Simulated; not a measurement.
## GeSe (Fm-3m): phonons and vibrational spectra

How does GeSe (Fm-3m) vibrate, and is this structure a minimum?

Calculated with an electronic-structure code; DFT PBEsol, scalar-relativistic, plane waves, PAW; PAW set soft_1.

### 1. Starting point

It takes space group Fm-3m (No. 225, cubic). Conventional cell: a = 5.617 Å, b = 5.617 Å, c = 5.617 Å, α = 90.00°, β = 90.00°, γ = 90.00°. Ge has 6 Se at 2.81 Å nearest. Nearest to Se lie 6 Ge at 2.81 Å. Farther neighbours and most contacts between anions are not listed.

### 2. Bringing the structure to rest

The cell and atoms are relaxed, since residual forces and stress would shift the frequencies.

Input file input.yaml:

```yaml
crystal:
  lattice:
    - [0.0, 2.8084536552, 2.8084536552]
    - [2.8084536552, 0.0, 2.8084536552]
    - [2.8084536552, 2.8084536552, 0.0]
  atoms:
    - { symbol: Ge, position: [0.0, 0.0, 0.0] }
    - { symbol: Se, position: [0.5, 0.5, 0.5] }
kpoints:
  mp_grid: { grid: [12, 12, 12] }
hamiltonian:
  xc: pbesol
  pseudopotentials: { kind: paw, paw: { folder: soft_1 }, xc_functional: pbe }
scf:
  occupations: { method: gaussian, width: 0.01 }
output:
  forces: true
  stress: true
  eigenvalues: true
relax:
  adjacent_minimum: "off"
  f_tol: 0.005
  max_steps: 80
  cell: { stress_tol: 0.05 }
```

Started as:

```bash
$ dft run input.yaml --threads 4 --pin off --max-ram 10240MiB --backend cpu --events-out ev --progress --plain --runs-dir out
```

Numbers of over 12 decimals in the logs are rounded to 6 here.

The log of the run:

```text
Engine: dft, x86_64-unknown-linux-gnu
Pseudopotentials: kind: paw
Pseudopotential: Ge, paw, valence charge 14, recommended cutoff 420 eV (normal), soft_1/Ge.paw
Pseudopotential: Se, paw, valence charge 16, recommended cutoff 420 eV (normal), soft_1/Se.paw
Functional definition: PBEsol
  exchange = pbesol_x
  correlation = pbesol_c
Crystal: 2 atoms, lattice volume = 44.303 Å³
Basis set: ecut = 420 eV, 893 PW (Γ), exchange–correlation on 54×54×54 points (8 copies of the dense FFT grid, shifted against one another)
Bands: 19, of which v1, the nominal top of the filled ones, is band 15 counted from 1 (14 counted from 0)
Symmetry: 48 space group operations
Space group: Fm-3m (ITA 225), of the structure as read, at distance tolerance 3.5e-5 Å
k-points: 72 of 1728
Non-local potential: Ge, projectors of the file, l = 0: 2, l = 1: 2, l = 2: 3, l = 3: 1
Non-local potential: Se, projectors of the file, l = 0: 2, l = 1: 2, l = 2: 3, l = 3: 1
PAW form: soft (Blöchl's): semilocal exchange-correlation on the pseudo side does not see the compensation charge
PAW frozen core: Ge, regenerated for the run's functional, and the local potential with it (the file was generated under x = pbe(κ = 0.804, μ = 0.219515), c = pbe(β = 0.066725))
PAW frozen core: Se, regenerated for the run's functional, and the local potential with it (the file was generated under x = pbe(κ = 0.804, μ = 0.219515), c = pbe(β = 0.066725))
PAW one-centre angular grid: Ge, 590 points (default); XC on 64 Gauss nodes
PAW one-centre angular grid: Se, 590 points (default); XC on 64 Gauss nodes
Initial density: superposition of atomic densities (chi_scale 0.1, normalization cell, long waves kept (reshape's long-wave potential 0.00 eV rms))
Initial wavefunctions: pseudopotential atomic-orbital guess
Functional: x = pbesol(κ = 0.804, μ = 0.123457), c = pbesol(β = 0.046)
SCF iter   1: F=—  HF=-9678.344593 eV  |F-HF|=—  |Δ(HF+E_count)|=         —  Δρ=2.90e-2  dr2=4.24e-1  ethr=3.10e-3  ⟨swp⟩=6.0  Hψ=5985  notcnv=0
preconditioner: auto → none  [insulator: Δε(μ)=0.335 eV  Ē_g=9.959 eV  σ=0.010 eV  W_gap=1.00  n_scr=14 (ndim 8)  ℏωp=17.6 eV  f_vac=0.000  D(μ)=0.00/eV (n_scr^D=0)  ε∞_Penn≈4.1]
SCF iter   2: F=—  HF=-9678.210549 eV  |F-HF|=—  |Δ(HF+E_count)|=   1.34e-1  Δρ=1.03e-2  dr2=5.38e-2  ethr=1.41e-3  ⟨swp⟩=2.8  Hψ=2718  notcnv=0
SCF iter   3: F=—  HF=-9678.193189 eV  |F-HF|=—  |Δ(HF+E_count)|=   1.74e-2  Δρ=1.79e-3  dr2=1.47e-3  ethr=1.79e-4  ⟨swp⟩=3.5  Hψ=2782  notcnv=0
SCF iter   4: F=—  HF=-9678.192855 eV  |F-HF|=—  |Δ(HF+E_count)|=   3.34e-4  Δρ=6.03e-4  dr2=8.72e-5  ethr=4.89e-6  ⟨swp⟩=2.4  Hψ=2410  notcnv=0
SCF iter   5: F=—  HF=-9678.193021 eV  |F-HF|=—  |Δ(HF+E_count)|=   1.66e-4  Δρ=1.04e-4  dr2=3.80e-6  ethr=2.91e-7  ⟨swp⟩=2.0  Hψ=2733  notcnv=0
SCF iter   6: F=—  HF=-9678.193013 eV  |F-HF|=—  |Δ(HF+E_count)|=   8.19e-6  Δρ=2.52e-5  dr2=2.32e-7  ethr=1.27e-8  ⟨swp⟩=2.0  Hψ=2448  notcnv=0
SCF iter   7: F=-9678.193013 eV  HF=-9678.193013 eV  |F-HF|=2.97e-9  |Δ(HF+E_count)|=   4.56e-8  Δρ=2.72e-6  dr2=4.39e-9  ethr=3.33e-10  ⟨swp⟩=4.5  Hψ=5408  notcnv=0
SCF 1 converged in 7 iterations: F = -9678.193013 eV  dr2 = 4.39e-9
  greatest PAW one-centre occupation: 1.000 electrons in one spin orbital (limit 2), on the Se atom at site 1 (counted from 0), in its partial waves of l = 2
relax step   1: F+E_penalty+E_count = -9678.19301277 eV  Δ(F+E_penalty+E_count) = +0.000e0 eV  max|allowed force component| = 2.925e-30 eV/Å  Δτ_max = 0.0000 Å  P = -1.869 GPa  Ω = 44.303 Å³  (7 SCF iters, dr2 threshold 1.00e-7 eV, accepted)
Crystal: 2 atoms, lattice volume = 42.186 Å³
Basis set: ecut = 420 eV, 869 PW (Γ), exchange–correlation on 54×54×54 points (8 copies of the dense FFT grid, shifted against one another)
Initial density: handed on by an earlier stage of this run
Initial wavefunctions: those handed on with the density
iter 1 solved again at ethr=1.67e-5 eV; its pass at ethr=3.10e-3 eV (dr2=5.00e-3 eV) is discarded
SCF iter   1: F=—  HF=-9678.199392 eV  |F-HF|=—  |Δ(HF+E_count)|=         —  Δρ=2.43e-3  dr2=5.01e-3  ethr=1.67e-5  ⟨swp⟩=1.1  Hψ=7750  notcnv=0
preconditioner: auto → none  [insulator: Δε(μ)=0.374 eV  Ē_g=19.756 eV  σ=0.010 eV  W_gap=1.00  n_scr=14 (ndim 8)  ℏωp=25.6 eV  f_vac=0.002  D(μ)=0.00/eV (n_scr^D=0)  ε∞_Penn≈2.7]
SCF iter   2: F=—  HF=-9678.198163 eV  |F-HF|=—  |Δ(HF+E_count)|=   1.23e-3  Δρ=1.19e-3  dr2=1.14e-3  ethr=1.67e-5  ⟨swp⟩=2.1  Hψ=1698  notcnv=0
SCF iter   3: F=—  HF=-9678.197867 eV  |F-HF|=—  |Δ(HF+E_count)|=   2.96e-4  Δρ=2.87e-4  dr2=2.82e-5  ethr=3.79e-6  ⟨swp⟩=3.0  Hψ=2355  notcnv=0
SCF iter   4: F=—  HF=-9678.197833 eV  |F-HF|=—  |Δ(HF+E_count)|=   3.39e-5  Δρ=8.87e-5  dr2=1.46e-6  ethr=9.39e-8  ⟨swp⟩=2.0  Hψ=2090  notcnv=0
iter 5 did not close the SCF: its close was put off for the readings that it lacked (scf_convergence_deferred on its scf_iter line)
SCF iter   5: F=-9678.197834 eV  HF=-9678.197834 eV  |F-HF|=6.59e-8  |Δ(HF+E_count)|=   1.17e-6  Δρ=1.00e-5  dr2=1.92e-8  ethr=4.88e-9  ⟨swp⟩=2.0  Hψ=2085  notcnv=0
SCF iter   6: F=-9678.197834 eV  HF=-9678.197834 eV  |F-HF|=3.70e-9  |Δ(HF+E_count)|=   3.27e-8  Δρ=2.53e-6  dr2=2.86e-9  ethr=6.41e-11  ⟨swp⟩=1.9  Hψ=4581  notcnv=0
SCF 2 converged in 6 iterations: F = -9678.197834 eV  dr2 = 2.86e-9
relax step   2: F+E_penalty+E_count = -9678.19783393 eV  Δ(F+E_penalty+E_count) = -4.821e-3 eV  max|allowed force component| = 3.550e-30 eV/Å  Δτ_max = 0.0000 Å  P = +1.313 GPa  Ω = 42.186 Å³  energy of the carried Pulay correction = +2.578e-4 eV  (6 SCF iters, dr2 threshold 2.00e-7 eV, accepted)
Crystal: 2 atoms, lattice volume = 43.034 Å³
iter 1 solved again at ethr=2.75e-6 eV; its pass at ethr=3.10e-3 eV (dr2=8.25e-4 eV) is discarded
SCF iter   1: F=—  HF=-9678.201251 eV  |F-HF|=—  |Δ(HF+E_count)|=         —  Δρ=1.01e-3  dr2=8.89e-4  ethr=2.75e-6  ⟨swp⟩=2.0  Hψ=7756  notcnv=0
preconditioner: auto → none  [insulator: Δε(μ)=0.297 eV  Ē_g=19.617 eV  σ=0.010 eV  W_gap=1.00  n_scr=14 (ndim 8)  ℏωp=25.3 eV  f_vac=0.007  D(μ)=0.00/eV (n_scr^D=0)  ε∞_Penn≈2.7]
SCF iter   2: F=—  HF=-9678.201035 eV  |F-HF|=—  |Δ(HF+E_count)|=   2.16e-4  Δρ=4.97e-4  dr2=2.08e-4  ethr=2.75e-6  ⟨swp⟩=2.0  Hψ=1698  notcnv=0
SCF iter   3: F=—  HF=-9678.200984 eV  |F-HF|=—  |Δ(HF+E_count)|=   5.13e-5  Δρ=9.42e-5  dr2=2.43e-6  ethr=6.94e-7  ⟨swp⟩=2.0  Hψ=1904  notcnv=0
SCF iter   4: F=—  HF=-9678.200983 eV  |F-HF|=—  |Δ(HF+E_count)|=   7.38e-7  Δρ=3.42e-5  dr2=2.06e-7  ethr=8.10e-9  ⟨swp⟩=2.0  Hψ=2088  notcnv=0
iter 5 did not close the SCF: its close was put off for the readings that it lacked (scf_convergence_deferred on its scf_iter line)
SCF iter   5: F=-9678.200983 eV  HF=-9678.200983 eV  |F-HF|=2.65e-8  |Δ(HF+E_count)|=   1.87e-7  Δρ=6.05e-6  dr2=2.95e-8  ethr=6.88e-10  ⟨swp⟩=2.9  Hψ=2264  notcnv=0
SCF iter   6: F=-9678.200983 eV  HF=-9678.200983 eV  |F-HF|=1.02e-9  |Δ(HF+E_count)|=   1.13e-8  Δρ=1.20e-6  dr2=1.11e-9  ethr=9.82e-11  ⟨swp⟩=1.9  Hψ=4410  notcnv=0
SCF 3 converged in 6 iterations: F = -9678.200983 eV  dr2 = 1.11e-9
relax step   3: F+E_penalty+E_count = -9678.20098346 eV  Δ(F+E_penalty+E_count) = -3.150e-3 eV  max|allowed force component| = 1.939e-30 eV/Å  Δτ_max = 0.0000 Å  P = -0.060 GPa  Ω = 43.034 Å³  energy of the carried Pulay correction = +1.530e-4 eV  (6 SCF iters, dr2 threshold 2.00e-7 eV, accepted)
[...]
relax step   4: F+E_penalty+E_count = -9678.20099542 eV  Δ(F+E_penalty+E_count) = -1.196e-5 eV  max|allowed force component| = 3.057e-30 eV/Å  Δτ_max = 0.0000 Å  P = -0.002 GPa  Ω = 42.997 Å³  energy of the carried Pulay correction = +1.576e-4 eV  (6 SCF iters, dr2 threshold 9.02e-9 eV, accepted)
Initial wavefunctions: pseudopotential atomic-orbital guess (no wavefunctions were taken with the density)
iter 1 solved again at ethr=3.14e-8 eV; its pass at ethr=3.10e-3 eV (dr2=9.43e-6 eV) is discarded
SCF iter   1: F=—  HF=-9678.200835 eV  |F-HF|=—  |Δ(HF+E_count)|=         —  Δρ=1.34e-5  dr2=1.84e-8  ethr=3.14e-8  ⟨swp⟩=2.7  Hψ=10094  notcnv=0
SCF iter   2: F=—  HF=-9678.200838 eV  |F-HF|=—  |Δ(HF+E_count)|=   2.29e-6  Δρ=9.95e-6  dr2=1.66e-8  ethr=6.14e-11  ⟨swp⟩=2.0  Hψ=2448  notcnv=0
SCF iter   3: F=—  HF=-9678.200838 eV  |F-HF|=—  |Δ(HF+E_count)|=   7.00e-9  Δρ=2.47e-6  dr2=6.44e-10  ethr=5.54e-11  ⟨swp⟩=2.0  Hψ=2066  notcnv=0
SCF iter   4: F=—  HF=-9678.200838 eV  |F-HF|=—  |Δ(HF+E_count)|=  6.18e-10  Δρ=3.91e-7  dr2=2.70e-11  ethr=2.15e-12  ⟨swp⟩=2.0  Hψ=2088  notcnv=0
iter 5 did not close the SCF: its close was put off for the readings that it lacked (scf_convergence_deferred on its scf_iter line)
SCF iter   5: F=-9678.200838 eV  HF=-9678.200838 eV  |F-HF|=0.00e0  |Δ(HF+E_count)|=  1.09e-11  Δρ=7.00e-8  dr2=1.41e-12  ethr=1.00e-12  ⟨swp⟩=1.0  Hψ=1368  notcnv=0
iter 6 did not close the SCF: its close was put off for the readings that it lacked (scf_convergence_deferred on its scf_iter line)
SCF iter   6: F=-9678.200838 eV  HF=-9678.200838 eV  |F-HF|=1.82e-12  |Δ(HF+E_count)|=  1.82e-12  Δρ=1.04e-8  dr2=5.30e-14  ethr=1.00e-12  ⟨swp⟩=1.0  Hψ=1368  notcnv=0
iter 7 did not close the SCF: its close was put off for the readings that it lacked (scf_convergence_deferred on its scf_iter line)
SCF iter   7: F=-9678.200838 eV  HF=-9678.200838 eV  |F-HF|=1.82e-12  |Δ(HF+E_count)|=  1.82e-12  Δρ=1.42e-9  dr2=7.24e-16  ethr=1.00e-12  ⟨swp⟩=1.0  Hψ=1368  notcnv=0
iter 8 did not close the SCF: its close was put off for the readings that it lacked (scf_convergence_deferred on its scf_iter line)
SCF iter   8: F=-9678.200838 eV  HF=-9678.200838 eV  |F-HF|=3.64e-12  |Δ(HF+E_count)|=    0.00e0  Δρ=3.97e-10  dr2=2.72e-17  ethr=1.00e-12  ⟨swp⟩=1.0  Hψ=1368  notcnv=0
SCF iter   9: F=-9678.200838 eV  HF=-9678.200838 eV  |F-HF|=1.82e-12  |Δ(HF+E_count)|=  1.82e-12  Δρ=4.44e-11  dr2=6.90e-19  ethr=1.00e-12  ⟨swp⟩=1.4  Hψ=3082  notcnv=0
SCF 5 converged in 9 iterations: F = -9678.200838 eV  dr2 = 6.90e-19
relax step   5: F+E_penalty+E_count = -9678.20083752 eV  Δ(F+E_penalty+E_count) = +1.579e-4 eV  max|allowed force component| = 1.906e-30 eV/Å  Δτ_max = 0.0000 Å  P = -0.002 GPa  Ω = 42.997 Å³  stress off target by 2.00e-3 GPa  SCF on the basis re-selected at this cell (its energy is not comparable with the rows above)  (9 SCF iters)
basis re-selected at this cell: Δ(F+E_penalty+E_count) = +1.579e-4 eV, ΔP = -0.000 GPa vs the last step (what re-selecting the basis moved, of the pressure what is left beyond the Pulay correction that the steps carried, after the strain that the cell walked since its last selection, with what the two solves' SCF thresholds leave and, on support functions, any second-order correction that the steps lacked; it is no m [...]
SCF converged after 9 iterations
Free energy (F): -9678.200838 eV
Harris-Foulkes:  -9678.200838 eV  (|F-HF|=1.82e-12)
Internal energy: -9678.200838 eV  (E = F + TS)
E sigma→0 (E₀):  -9678.200838 eV
Fermi energy:    9.862278 eV
--- Per-component energies (eV) ---
  E_band       = -503.986752
  E_kinetic    = 202.019779
  E_local      = -4497.550482  (includes V_loc(G=0)·N_el)
  E_nonlocal   = -138.910399
  E_hartree    = 2277.459795
  E_xc         = -156.489932
  E_vxc        = -156.236095  (∫ρ·V_xc dr)
  E_paw        = -4051.590853  (= ΣΔE_a)
  E_vpaw       = -468.228760  (= ΣTr[D̂ρ^β])
  E_aug_tail   = -0.000385  (compensation charges beyond the density's cutoff)
  E_ewald      = -3315.064750
  E_core_change = 1.926390  (= ΣΔE_core)
  E_smearing   = -0.000000  (= −TS)
  E_closure    = -0.000000  (closes the sum)
  Σ components = -9678.200838   (vs F -9678.200838, Δ=0.00e0)
--- Forces (eV/Å), atoms counted from 1 ---
  atom   1  Ge    -0.00000000     0.00000000     0.00000000
  atom   2  Se    -0.00000000     0.00000000    -0.00000000
  max |Σ_I F_I| component: 4.60e-30 eV/Å
--- Stress (GPa, compression-positive) ---
       -0.002002      -0.000000      -0.000000
       -0.000000      -0.002002      -0.000000
       -0.000000      -0.000000      -0.002002
  P = ⅓ Tr σ = -0.0020 GPa (-0.020 kbar)
--- Band table (eV; the first three rows and the last of 72) ---
  k-point 0: bands = [... 11 lower, 4.3988, 7.3661, 7.3661, 7.3661, 13.9246, 13.9246, 13.9246, 15.6296]
  k-point 1: bands = [... 11 lower, 3.9895, 7.3684, 7.3684, 7.6485, 13.4915, 13.4915, 13.5212, 15.6164]
  k-point 2: bands = [... 11 lower, 3.0859, 7.3823, 7.3823, 8.1839, 12.6225, 12.6225, 12.6919, 15.7211]
  k-point 71: bands = [... 11 lower, 1.2956, 4.0232, 4.0232, 8.8361, 10.8651, 15.3014, 15.3014, 17.0622]
--- Relaxed structure (4 steps of the walk, 4 accepted, 1 SCFs on fresh bases) ---
  F+E_penalty+E_count = -9678.20083752 eV   max|allowed force component| = 1.906e-30 eV/Å   (the final SCF, on the basis selected at the relaxed cell)
  cell:  # Å, volume = 42.9965 Å³
    - [0, 2.780574, 2.780574]
    - [2.780574, 0, 2.780574]
    - [2.780574, 2.780574, 0]
  atoms:
    - { symbol: Ge, position: [0, 0, 0] }
    - { symbol: Se, position: [0.5, 0.5, 0.5] }
```

Wall time 3 s (4 threads of Intel Xeon 6975P-C (Granite Rapids), shared host); peak memory 0.46 GiB.

The steps of the relaxation:

```tsv
step	energy less that of the first step (eV)	largest force component (eV/Å)	pressure (GPa)	volume (Å³)
1	0.0000	0.0000	-1.87	44.30
2	-0.0048	0.0000	1.31	42.19
3	-0.0080	0.0000	-0.06	43.03
4	-0.0080	0.0000	0.00	43.00
5*	-0.0078	0.0000	0.00	43.00
```

Relaxation steps marked * repeat the geometry before them on a plane-wave basis chosen anew for their cell, so energy and pressure can jump there.

Forces are held to the 48 operations that the run works with; a distortion that breaks them can't arise in this run.

```tsv
conventional cell, symmetrised	before	after	change
a (Å)	5.617	5.561	-1.0 %
b (Å)	5.617	5.561	-1.0 %
c (Å)	5.617	5.561	-1.0 %
volume (Å³/atom)	22.15	21.50	-2.9 %
```

Final coordinates:

```cif
data_structure
_symmetry_space_group_name_H-M 'P 1'
_symmetry_Int_Tables_number 1
_cell_length_a 3.9323
_cell_length_b 3.9323
_cell_length_c 3.9323
_cell_angle_alpha 60.000
_cell_angle_beta 60.000
_cell_angle_gamma 60.000
_cell_volume 43.00
loop_
_atom_site_label
_atom_site_type_symbol
_atom_site_fract_x
_atom_site_fract_y
_atom_site_fract_z
_atom_site_occupancy
Ge1 Ge 0.00000 0.00000 0.00000 1
Se2 Se 0.50000 0.50000 0.50000 1
```

This step gave:

```
pressure           : -0.002002 GPa
gap on the k-mesh  : 0.3022 eV
volume per atom    : 21.50 Å³
direct gap on mesh : 0.3022 eV
```

In this step the volume went from 22.15 to 21.50 Å³/atom.

### 3. Tight relaxation

Phonons need a cell at rest on their own settings, so the relaxation is repeated with tight tolerances on forces and stress on the k mesh and occupations of the first response run.

input.yaml, the sections that differ from step 2:

```yaml
crystal:
  lattice:
    - [0.0, 2.7805736889, 2.7805736889]
    - [2.7805736889, 0.0, 2.7805736889]
    - [2.7805736889, 2.7805736889, 0.0]
  atoms:
    - { symbol: Ge, position: [0.0, 0.0, 0.0] }
    - { symbol: Se, position: [0.5, 0.5, 0.5] }
scf:
  occupations: { method: fixed }
relax:
  adjacent_minimum: "off"
  f_tol: 0.001
  max_steps: 60
  cell: { stress_tol: 0.01 }
# kpoints, hamiltonian, output: as in step 2
```

The log of the run:

```text
[...]
Crystal: 2 atoms, lattice volume = 42.997 Å³
Basis set: ecut = 420 eV, 869 PW (Γ), exchange–correlation on 54×54×54 points (8 copies of the dense FFT grid, shifted against one another)
Bands: 19, of which v1, the nominal top of the filled ones, is band 15 counted from 1 (14 counted from 0)
Symmetry: 48 space group operations
[...]
k-points: 72 of 1728
[...]
k-point 71: bands = [... 11 lower, 1.2956, 4.0232, 4.0232, 8.8361, 10.8651, 15.3014, 15.3014, 17.0622]
--- Relaxed structure (1 steps of the walk, 1 accepted, 1 SCFs on fresh bases) ---
[...]
cell:  # Å, volume = 42.9965 Å³
    - [0.0, 2.7805736889, 2.7805736889]
    - [2.7805736889, 0.0, 2.7805736889]
    - [2.7805736889, 2.7805736889, 0.0]
  atoms:
    - { symbol: Ge, position: [0.0, 0.0, 0.0] }
    - { symbol: Se, position: [0.500000, 0.500000, 0.500000] }
[key lines of the parts left out:]
SCF converged after 5 iterations
Free energy (F): -9678.200838 eV
Fermi energy:    9.711156 eV
P = ⅓ Tr σ = -0.0020 GPa (-0.020 kbar)
```

The job ended after 1.3 s (4 threads; peak memory 0.43 GiB).

Little changed from the start: no atom moved by 0.005 Å and no cell edge by 0.1 %.

This step gave:

* pressure: -0.002001 GPa

The forces vanish by symmetry and the pressure is -0.002 GPa, within the tolerances set. The cell now holds 21.50 Å³/atom.

(Part 1 of 2 ends here.)

[Logs are printed without paths, hosts, clocks, repeated set-up lines and the standing remarks that a program may print on its own settings, such as how far it seeks lower states.]

[Hosts, paths, dates, database ids (printed as entryN), source tags and the programs' standing remarks are cut or masked in the printed files.]
